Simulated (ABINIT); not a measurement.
A series of runs on GaP (F-43m).

```
Ga P
1.0
     0.00000    2.72525    2.72525
     2.72525    0.00000    2.72525
     2.72525    2.72525    0.00000
Ga P
1 1
Direct
  0.00000 0.00000 0.00000
  0.25000 0.25000 0.25000
```

The cell and positions come from the Crystallography Open Database and are kept as given unless a step says otherwise.

G0W0 on LDA (4×4×4 mesh, Godby-Needs plasmon pole), bands and screening cutoff raised together. Program: ABINIT 10.8.3.

```
                             run  1000 / bands  G0W0 gap (eV)
720 bands, screening to 466.9 eV         1.389          2.419
490 bands, screening to 359.2 eV         2.041          2.410
216 bands, screening to 203.5 eV          4.63          2.374
141 bands, screening to 149.7 eV         7.092          2.333
```

Fit the values against 1000 / bands by a straight line and predict the withheld run, 323 bands, screening to 269.4 eV (1000 / bands = 3.096). How good is the prediction?

Least squares: the means are x = 3.788 and y = 2.384 eV; Σ(x − x̄)(y − ȳ) = -0.3063 and Σ(x − x̄)² = 20.43, so the slope is -0.01499.

G0W0: 2.441 −0.01499 x eV, with an r.m.s. residual of 0.002 eV. It predicts 2.394 eV; the run gave 2.396 eV, a miss of +0.002 eV, 2 % of the range of the series. The prediction is good.

The intercept estimates the gap at the basis limit on this mesh.

Limits: not at the basis limit; no spin-orbit coupling; coarse k mesh.

Wall times in the study that this comes from, which may hold more runs than are used here (ABINIT, LDA, GaP, 2 atoms, cutoff 45 Ha), all on 4 MPI ranks of Arm Neoverse V1, shared host:

| run | k-mesh | bands | screening cutoff | frequencies | wall time |
| --- | --- | --- | --- | --- | --- |
| SCF | 6×6×6 | – | – | – | 15 s |
| states at fixed density | 4×4×4 | 1048 | – | – | 1.8 min |
| screening | 4×4×4 | 141 | 5.5 Ha | plasmon pole | 41 s |
| G0W0 self-energy | 4×4×4 | 141 | 5.5 Ha | plasmon pole | 14 s |
| screening | 4×4×4 | 216 | 7.5 Ha | plasmon pole | 81 s |
| G0W0 self-energy | 4×4×4 | 216 | 7.5 Ha | plasmon pole | 41 s |
| screening | 4×4×4 | 323 | 9.9 Ha | plasmon pole | 2.5 min |
| G0W0 self-energy | 4×4×4 | 323 | 9.9 Ha | plasmon pole | 1.9 min |
| screening | 4×4×4 | 490 | 13.2 Ha | plasmon pole | 7.8 min |
| G0W0 self-energy | 4×4×4 | 490 | 13.2 Ha | plasmon pole | 6.1 min |
| screening | 4×4×4 | 720 | 17.2 Ha | plasmon pole | 21 min |
| G0W0 self-energy | 4×4×4 | 720 | 17.2 Ha | plasmon pole | 21 min |

Each time is that of one step. Some steps read the files of earlier runs, which need not all be listed here.

[Paths, hosts, dates, memory and timing lines, banners, echoed tables and standing remarks are left out of the program output.]

[Logs are printed without paths, hosts, clocks, repeated set-up lines and the standing remarks that a program may print on its own settings, such as how far it seeks lower states.]

[Runs of the session that timed out or met a known fault of the program may be left out.]

[Hosts, paths, dates, database ids (printed as entryN), source tags and the programs' standing remarks are cut or masked in the printed files.]

[G0W0 gaps are taken among the corrected bands and points alone; a level outside them can change the order at an edge.]

[Where the unnamed code stands beside ABINIT at settings called matched, ABINIT's density can come from a denser mesh and the files from another edition; pairs whose starting gaps differed by over 0.03 eV were left out, so agreement reads better than it is.]
